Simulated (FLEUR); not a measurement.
# MnGe: parallel and opposed starts

Aim: find out whether MnGe carries moments, and which collinear order costs least.

Method: PBE; all-electron FLAPW, Dirac cores, scalar-relativistic bands, in FLEUR MaX-R8.1.

Experimental background.

For MnGe, B20 cubic (same polycrystalline sample, earlier work, 10 K), “Magnetic ground state and spin fluctuations in MnGe chiral magnet as studied by Muon Spin Rotation” (2016, arxiv:1602.01756) quotes earlier work: moment (ordered moment per Mn in the helical state) 1.83 μB [Ordered moment of the long-period helix at 10 K, from earlier neutron data; the …].

**1. The structure**

Symmetry: P2_13, No. 198, cubic system. The conventional cell has a = 4.725 Å, b = 4.725 Å, c = 4.725 Å, α = 90.00°, β = 90.00°, γ = 90.00°. Mn has 7 Ge at 2.41 to 2.65 Å nearest. Ge has 7 Mn at 2.41 to 2.65 Å nearest. Farther neighbours are not listed.

Structure file:

```xyz
8
Lattice="4.7250 0.0000 0.0000 0.0000 4.7250 0.0000 0.0000 0.0000 4.7250" Properties=species:S:1:pos:R:3 pbc="T T T"
Mn    3.0104    0.6479    1.7146
Mn    0.6479    1.7146    3.0104
Mn    1.7146    3.0104    0.6479
Mn    4.0771    4.0771    4.0771
Ge    1.6177    3.9802    3.1073
Ge    3.9802    3.1073    1.6177
Ge    3.1073    1.6177    3.9802
Ge    0.7448    0.7448    0.7448
```

The cell comes from a database of computed structures and need not be the stable phase.

**2. Order 1, typed as ferro ++++**

The parallel start is the test of whether parallel moments hold.

inpgen writes inp.xml from crystal.txt; cutoffs, mixing, functional, smearing and local orbitals are then set in the file. The k list default-1 (kpts.xml, not shown) is a Γ-centred 8×8×8 mesh; where the ranks do not divide the number of points, some are split in two of half the weight.

Input file inp.xml:

```
<?xml version="1.0" encoding="UTF-8" standalone="no"?>
<fleurInput fleurInputVersion="0.39">
   <comment>
      MnGe
   </comment>
   <calculationSetup>
      <cutoffs Kmax="3.69" Gmax="11.1" GmaxXC="11.1" numbands="0"/>
      <scfLoop itmax="90" minDistance="0.00002" maxIterBroyd="15" imix="Anderson" alpha="0.05" precondParam="0.0" spinf="2.0" sdNocoIR="T"/>
      <coreElectrons ctail="T" frcor="F" kcrel="0" coretail_lmax="0"/>
      <xcFunctional name="pbe" relativisticCorrections="F"/>
      <magnetism jspins="2"/>
      <soc l_soc="F" theta="0.0" phi="0.0" spav="F"/>
      <expertModes spex="0" secvar="F"/>
      <geometryOptimization l_f="F" forcealpha="1.0" forcemix="BFGS" epsdisp="0.00001" epsforce="0.00001"/>
      <ldaU l_linMix="F" mixParam="0.05" spinf="1.0"/>
   </calculationSetup>
   <cell>
      <bzIntegration valenceElectrons="116.0" mode="hist" fermiSmearingEnergy="0.00183747">
         <kPointListSelection listName="default-1"/>
         <xi:include xmlns:xi="http://www.w3.org/2001/XInclude" href="kpts.xml"> </xi:include>
      </bzIntegration>
      <xi:include xmlns:xi="http://www.w3.org/2001/XInclude" href="sym.xml"> </xi:include>
      <bulkLattice scale="1.0">
         <bravaisMatrix>
            <row-1>    8.9289617212969397     0.0000000000000000     0.0000000000000000</row-1>
            <row-2>    0.0000000000000000     8.9289617212969397     0.0000000000000000</row-2>
            <row-3>    0.0000000000000000     0.0000000000000000     8.9289617212969397</row-3>
         </bravaisMatrix>
      </bulkLattice>
   </cell>
   <atomSpecies>
      <species name="Manganese 3.501" element="Mn" atomicNumber="25">
         <mtSphere radius="2.22" gridPoints="735" logIncrement="0.016"/>
         <atomicCutoffs lmax="8" lnonsphr="6"/>
         <electronConfig flipSpins="F">
            <coreConfig>(1s1/2) (2s1/2) (2p1/2) (2p3/2)</coreConfig>
            <valenceConfig>(3s1/2) (3p1/2) (3p3/2) (4s1/2) (3d3/2) (3d5/2)</valenceConfig>
            <stateOccupation state="(3d3/2)" spinUp="1.2505" spinDown="0.7495"/>
            <stateOccupation state="(3d5/2)" spinUp="3.0" spinDown="0.0"/>
         </electronConfig>
         <energyParameters s="4" p="4" d="3" f="4"/>
         <lo type="SCLO" l="0" n="3" eDeriv="0"/>
         <lo type="SCLO" l="1" n="3" eDeriv="0"/>
      </species>
      <species name="Germanium (Ge)" element="Ge" atomicNumber="32">
         <mtSphere radius="2.22" gridPoints="735" logIncrement="0.017"/>
         <atomicCutoffs lmax="8" lnonsphr="6"/>
         <electronConfig flipSpins="F">
            <coreConfig>(1s1/2) (2s1/2) (2p1/2) (2p3/2) (3s1/2) (3p1/2) (3p3/2)</coreConfig>
            <valenceConfig>(4s1/2) (3d3/2) (3d5/2) (4p1/2) (4p3/2)</valenceConfig>
            <stateOccupation state="(4p1/2)" spinUp="0.333333" spinDown="0.333333"/>
            <stateOccupation state="(4p3/2)" spinUp="0.666667" spinDown="0.666667"/>
         </electronConfig>
         <energyParameters s="4" p="4" d="3" f="4"/>
      </species>
   </atomSpecies>
   <atomGroups>
      <atomGroup species="Manganese 3.501">
         <relPos label="                   1">-.3628881800 .1371118200 .3628881800</relPos>
         <relPos label="                   2">.1371118200 .3628881800 -.3628881800</relPos>
         <relPos label="                   3">.3628881800 -.3628881800 .1371118200</relPos>
         <relPos label="                   4">-.1371118200 -.1371118200 -.1371118200</relPos>
         <force calculate="T" relaxXYZ="TTT"/>
      </atomGroup>
      <atomGroup species="Germanium (Ge)">
         <relPos label="                   5">.3423633700 -.1576366300 -.3423633700</relPos>
         <relPos label="                   6">-.1576366300 -.3423633700 .3423633700</relPos>
         <relPos label="                   7">-.3423633700 .3423633700 -.1576366300</relPos>
         <relPos label="                   8">.1576366300 .1576366300 .1576366300</relPos>
         <force calculate="T" relaxXYZ="TTT"/>
      </atomGroup>
   </atomGroups>
   <output dos="F" band="F" slice="F">
      <bandDOS minEnergy="-.5*Htr" maxEnergy="0.5*Htr" sigma="0.015" storeEVData="T"/>
      <plotting iplot="0" polar="F">
         <plot TwoD="T" vec1="  1.0  0.0  0.0" vec2="  0.0  1.0  0.0" vec3="  0.0  0.0  1.0" zero="  0.0  0.0  0.0" file="plot"/>
      </plotting>
      <moessbauerParams electricFieldGradient="F" isomerShift="F" coreHyperfine="F" valenceHyperfine="F"/>
   </output>
</fleurInput>
```

Input file crystal.txt:

```
MnGe
&input film=F cartesian=F /
4.72500306000  0.00000000000  0.00000000000
0.00000000000  4.72500306000  0.00000000000
0.00000000000  0.00000000000  4.72500306000
1.8897261246
1.0 1.0 1.0

8
25 0.63711182000  0.13711182000  0.36288818000 : 3.501
25 0.13711182000  0.36288818000  0.63711182000 : 3.501
25 0.36288818000  0.63711182000  0.13711182000 : 3.501
25 0.86288818000  0.86288818000  0.86288818000 : 3.501
32 0.34236337000  0.84236337000  0.65763663000
32 0.84236337000  0.65763663000  0.34236337000
32 0.65763663000  0.34236337000  0.84236337000
32 0.15763663000  0.15763663000  0.15763663000

&kpt div1=8 div2=8 div3=8 gamma=T /
```

The run is started by

```console
OMP_NUM_THREADS=1 inpgen -f crystal.txt > inpgen.log  # inp.xml is then edited as shown
OMP_NUM_THREADS=1 mpirun -n 4 fleur_MPI > fleur.log
```

Log:

```text
Welcome to FLEUR        (www.flapw.de)
      MaX-Release 8.1          (www.max-centre.eu)

 ========== k-point set info ==========
 Selected k-point list: default-1
 k-point list type: mesh
 0 x 0 x 0
 Number of k points: 48

 ------------Calculation Setup---------------------------
 Number of MPI-tasks      :            4
 Number of PE/node        :            4
 Number of OMP-threads    :            1
 k-points in parallel     :            4
 pe's per k-point         :            1
 No of k-point loops      :           12
 Eigenvalue solver        :       lapack
 Number of basis functions:          672
 Approximate size of matrices (H+S) per k-point:         0.013 GB
 --------------------------------------------------------
 Iteration:     1   Distance:      16.38139748 me/bohr^3
 Iteration:     2   Distance:      15.93282527 me/bohr^3
 Iteration:     3   Distance:      13.90181637 me/bohr^3
 Iteration:     4   Distance:       4.96964319 me/bohr^3
 Iteration:     5   Distance:       6.69348186 me/bohr^3
 Iteration:     6   Distance:       3.19459909 me/bohr^3
 Iteration:     7   Distance:       2.91456721 me/bohr^3
 Iteration:     8   Distance:       1.16393117 me/bohr^3
 Iteration:     9   Distance:       0.57305698 me/bohr^3
 Iteration:    10   Distance:       0.13640573 me/bohr^3
 Iteration:    11   Distance:       0.12622517 me/bohr^3
 Iteration:    12   Distance:       0.06099300 me/bohr^3
 Iteration:    13   Distance:       0.10525837 me/bohr^3
 Iteration:    14   Distance:       0.02764457 me/bohr^3
 Iteration:    15   Distance:       0.00675967 me/bohr^3
 Iteration:    16   Distance:       0.00665104 me/bohr^3
 Iteration:    17   Distance:       0.00568823 me/bohr^3
 Iteration:    18   Distance:       0.00295511 me/bohr^3
 Iteration:    19   Distance:       0.00123450 me/bohr^3
 Iteration:    20   Distance:       0.00033472 me/bohr^3
 Iteration:    21   Distance:       0.00053316 me/bohr^3
 Iteration:    22   Distance:       0.00008175 me/bohr^3
 Iteration:    23   Distance:       0.00002324 me/bohr^3
 Iteration:    24   Distance:       0.00002892 me/bohr^3
 Iteration:    25   Distance:       0.00000895 me/bohr^3

 ********************************************************************
 Run finished successfully
 Stop message:
   all done
 ********************************************************************

--- out.xml (last complete iteration) ---
<iteration numberForCurrentRun="   25" overallNumber="   25">
         <energyParameters units="Htr">
            <atomicEP atomType="1" spin="1" branch="4s" branchLowest="-2.52" branchHighest="2.27" value="0.2092961604"/>
            <atomicEP atomType="1" spin="1" branch="4p" branchLowest="-1.35" branchHighest="2.85" value="0.3329310217"/>
            <atomicEP atomType="1" spin="1" branch="3d" branchLowest="-9.99" branchHighest="0.52" value="0.3238020321"/>
            <atomicEP atomType="1" spin="1" branch="4f" branchLowest="-9.99" branchHighest="3.68" value="0.6375343941"/>
            <loAtomicEP atomType="1" spin="1" branch="3s" branchLowest="-26.69" branchHighest="-2.52" value="-2.5392051875"/>
            <loAtomicEP atomType="1" spin="1" branch="3p" branchLowest="-22.51" branchHighest="-1.35" value="-1.3919083329"/>
            <atomicEP atomType="2" spin="1" branch="4s" branchLowest="-5.62" branchHighest="1.06" value="0.0330690232"/>
            <atomicEP atomType="2" spin="1" branch="4p" branchLowest="-3.68" branchHighest="1.74" value="0.2496029399"/>
            <atomicEP atomType="2" spin="1" branch="3d" branchLowest="-9.99" branchHighest="-0.48" value="-0.5012224588"/>
            <atomicEP atomType="2" spin="1" branch="4f" branchLowest="-9.99" branchHighest="3.65" value="0.6105125574"/>
            <atomicEP atomType="1" spin="2" branch="4s" branchLowest="-2.44" branchHighest="2.34" value="0.2351216198"/>
            <atomicEP atomType="1" spin="2" branch="4p" branchLowest="-1.27" branchHighest="2.92" value="0.3558954203"/>
            <atomicEP atomType="1" spin="2" branch="3d" branchLowest="-9.99" branchHighest="0.60" value="0.3848892382"/>
            <atomicEP atomType="1" spin="2" branch="4f" branchLowest="-9.99" branchHighest="3.75" value="0.6581232044"/>
            <loAtomicEP atomType="1" spin="2" branch="3s" branchLowest="-26.66" branchHighest="-2.44" value="-2.4534862606"/>
            <loAtomicEP atomType="1" spin="2" branch="3p" branchLowest="-22.48" branchHighest="-1.27" value="-1.3079729339"/>
            <atomicEP atomType="2" spin="2" branch="4s" branchLowest="-5.62" branchHighest="1.06" value="0.0204382212"/>
            <atomicEP atomType="2" spin="2" branch="4p" branchLowest="-3.68" branchHighest="1.74" value="0.2350764045"/>
            <atomicEP atomType="2" spin="2" branch="3d" branchLowest="-9.99" branchHighest="-0.48" value="-0.5023322297"/>
            <atomicEP atomType="2" spin="2" branch="4f" branchLowest="-9.99" branchHighest="3.64" value="0.5950913031"/>
         </energyParameters>
         <bandgap value="0.0000000000" units="eV"/>
         <sumValenceSingleParticleEnergies value="-61.0489652744" units="Htr"/>
         <FermiEnergy value="0.4036008323" units="Htr"/>
         <valenceDensity>
            <mtCharges spin="1">
               <mtCharge atomType="1" total="7.8654635" s="1.1227510" p="3.1319567" d="3.6018758" f="0.0075277"/>
               <mtCharge atomType="2" total="6.0474583" s="0.5122128" p="0.5199903" d="5.0006753" f="0.0117378"/>
            </mtCharges>
            <mtCharges spin="2">
               <mtCharge atomType="1" total="5.7398579" s="1.1186863" p="3.1310795" d="1.4809869" f="0.0078323"/>
               <mtCharge atomType="2" total="6.1644124" s="0.5360689" p="0.6214325" d="4.9962527" f="0.0091247"/>
            </mtCharges>
            <spinDependentCharge spin="1" total="61.9687894" interstitial="6.3171024" mtSpheres="55.6516871"/>
            <spinDependentCharge spin="2" total="54.0312106" interstitial="6.4141296" mtSpheres="47.6170809"/>
            <totalCharge value="116.0000000000"/>
         </valenceDensity>
         <coreStates atomType="     1" atomicNumber=" 25" spin="1" kinEnergy="    526.8501855303" eigValSum="   -329.8039900447" lostElectrons=" 0.000000">
            <state n="1" l="0" j="0.5" energy="-235.5798538475" weight="1.0000000000"/>
            <state n="2" l="0" j="0.5" energy="-26.6935588179" weight="1.0000000000"/>
            <state n="2" l="1" j="0.5" energy="-22.7655057500" weight="1.0000000000"/>
            <state n="2" l="1" j="1.5" energy="-22.3825358146" weight="2.0000000000"/>
         </coreStates>
         <coreStates atomType="     1" atomicNumber=" 25" spin="2" kinEnergy="    527.2192853435" eigValSum="   -329.6894039681" lostElectrons=" 0.000000">
            <state n="1" l="0" j="0.5" energy="-235.5801724513" weight="1.0000000000"/>
            <state n="2" l="0" j="0.5" energy="-26.6585133995" weight="1.0000000000"/>
            <state n="2" l="1" j="0.5" energy="-22.7393690861" weight="1.0000000000"/>
            <state n="2" l="1" j="1.5" energy="-22.3556745156" weight="2.0000000000"/>
         </coreStates>
         <coreStates atomType="     2" atomicNumber=" 32" spin="1" kinEnergy="    993.1626494608" eigValSum="   -599.0421225385" lostElectrons=" 0.000460">
            <state n="1" l="0" j="0.5" energy="-402.1270090702" weight="1.0000000000"/>
            <state n="2" l="0" j="0.5" energy="-49.8262930199" weight="1.0000000000"/>
            <state n="2" l="1" j="0.5" energy="-44.2554574021" weight="1.0000000000"/>
            <state n="2" l="1" j="1.5" energy="-43.0841875071" weight="2.0000000000"/>
            <state n="3" l="0" j="0.5" energy="-5.6221627724" weight="1.0000000000"/>
            <state n="3" l="1" j="0.5" energy="-3.7857536718" weight="1.0000000000"/>
            <state n="3" l="1" j="1.5" energy="-3.6285357939" weight="2.0000000000"/>
         </coreStates>
         <coreStates atomType="     2" atomicNumber=" 32" spin="2" kinEnergy="    993.1582695769" eigValSum="   -599.0452141217" lostElectrons=" 0.000465">
            <state n="1" l="0" j="0.5" energy="-402.1274187495" weight="1.0000000000"/>
            <state n="2" l="0" j="0.5" energy="-49.8263739812" weight="1.0000000000"/>
            <state n="2" l="1" j="0.5" energy="-44.2557189518" weight="1.0000000000"/>
            <state n="2" l="1" j="1.5" energy="-43.0844365518" weight="2.0000000000"/>
            <state n="3" l="0" j="0.5" energy="-5.6225541289" weight="1.0000000000"/>
            <state n="3" l="1" j="0.5" energy="-3.7862272039" weight="1.0000000000"/>
            <state n="3" l="1" j="1.5" energy="-3.6290240013" weight="2.0000000000"/>
         </coreStates>
         <allElectronCharges>
            <spinDependentCharge spin="1" total="117.9687894" interstitial="6.3189047" mtSpheres="111.6498847"/>
            <spinDependentCharge spin="2" total="110.0312106" interstitial="6.4159517" mtSpheres="103.6152588"/>
            <totalCharge value="227.9999999589"/>
         </allElectronCharges>
         <magneticMomentsInMTSpheres units="muBohr">
            <globalMagMoment atomType="1" vec="0.00000   0.00000   2.12561"/>
            <localMagMoment atomType="1" vec="0.00000   0.00000   2.12561"/>
            <globalMagMoment atomType="2" vec="0.00000   0.00000  -0.11695"/>
            <localMagMoment atomType="2" vec="0.00000   0.00000  -0.11695"/>
         </magneticMomentsInMTSpheres>
         <moessbauerParams unitsHFF="kG" unitsIS="e/bohr^3" unitsEFG="Htr/bohr^2">
         </moessbauerParams>
         <totalEnergy value="   -13030.9706178741" units="Htr">
            <sumOfEigenvalues value="    -7491.3718879660">
               <coreElectrons value="-7430.3229226917"/>
               <valenceElectrons value="-61.0489652744"/>
            </sumOfEigenvalues>
            <densityCoulombPotentialIntegral value="-20071.5144095574"/>
            <densityEffectivePotentialIntegral value="-20758.4631460014"/>
            <chargeDenXCDenIntegral value="-528.6286532011"/>
            <FockExchangeEnergyValence value="0.0000000000"/>
            <FockExchangeEnergyCore value="0.0000000000"/>
            <atomTypeDependentContributions atomType="1">
               <electronNucleiInteractionDifferentMTs value="5519.4473839744"/>
               <MadelungTerm value="-47.3040804807"/>
            </atomTypeDependentContributions>
            <atomTypeDependentContributions atomType="2">
               <electronNucleiInteractionDifferentMTs value="10097.2729216891"/>
               <MadelungTerm value="-69.6516317855"/>
            </atomTypeDependentContributions>
            <tkbTimesEntropy value="0.0010594035"/>
            <freeEnergy value="-13030.9716772776"/>
            <extrapolationTo0K value="-13030.9711475759"/>
         </totalEnergy>
         <densityConvergence units="me/bohr^3">
            <chargeDensity spin="1" distance="0.0000055657"/>
            <chargeDensity spin="2" distance="0.0000049969"/>
            <overallChargeDensity distance="0.0000056371"/>
            <spinDensity distance="0.0000089506"/>
         </densityConvergence>
      </iteration>
```

The job ended after 2.9 min (4 MPI ranks of Intel Xeon 6975P-C (Granite Rapids), shared host; peak memory 0.41 GiB; 12 min of CPU time).

Spin moment in the muffin-tin sphere by atom:

| atom | spin moment in the muffin-tin sphere (μB) |
| --- | --- |
| Mn1 | 2.13 |
| Mn2 | 2.13 |
| Mn3 | 2.13 |
| Mn4 | 2.13 |
| Ge5 | -0.12 |
| Ge6 | -0.12 |
| Ge7 | -0.12 |
| Ge8 | -0.12 |

Read from the output:

* free energy: -354590.8035 eV
* program's band gap on this mesh (in a metal only a level spacing): 0 eV
* magnetization: 7.938 μB
* final state: ferromagnetic, with opposed induced moments

After 25 cycles the largest moment stands at 2.13 μB.

(Part 1 of 3 ends here.)

[Logs and program files are shortened in this print: banners, set-up blocks, solver, clock and traceback lines can be left out without a mark of their own.]

[Logs are printed without paths, hosts, clocks, repeated set-up lines and the standing remarks that a program may print on its own settings, such as how far it seeks lower states.]

[Hosts, paths, dates, database ids (printed as entryN), source tags and the programs' standing remarks are cut or masked in the printed files.]

[Where a cell is said to come from a database of computed structures, the database is the Materials Project.]
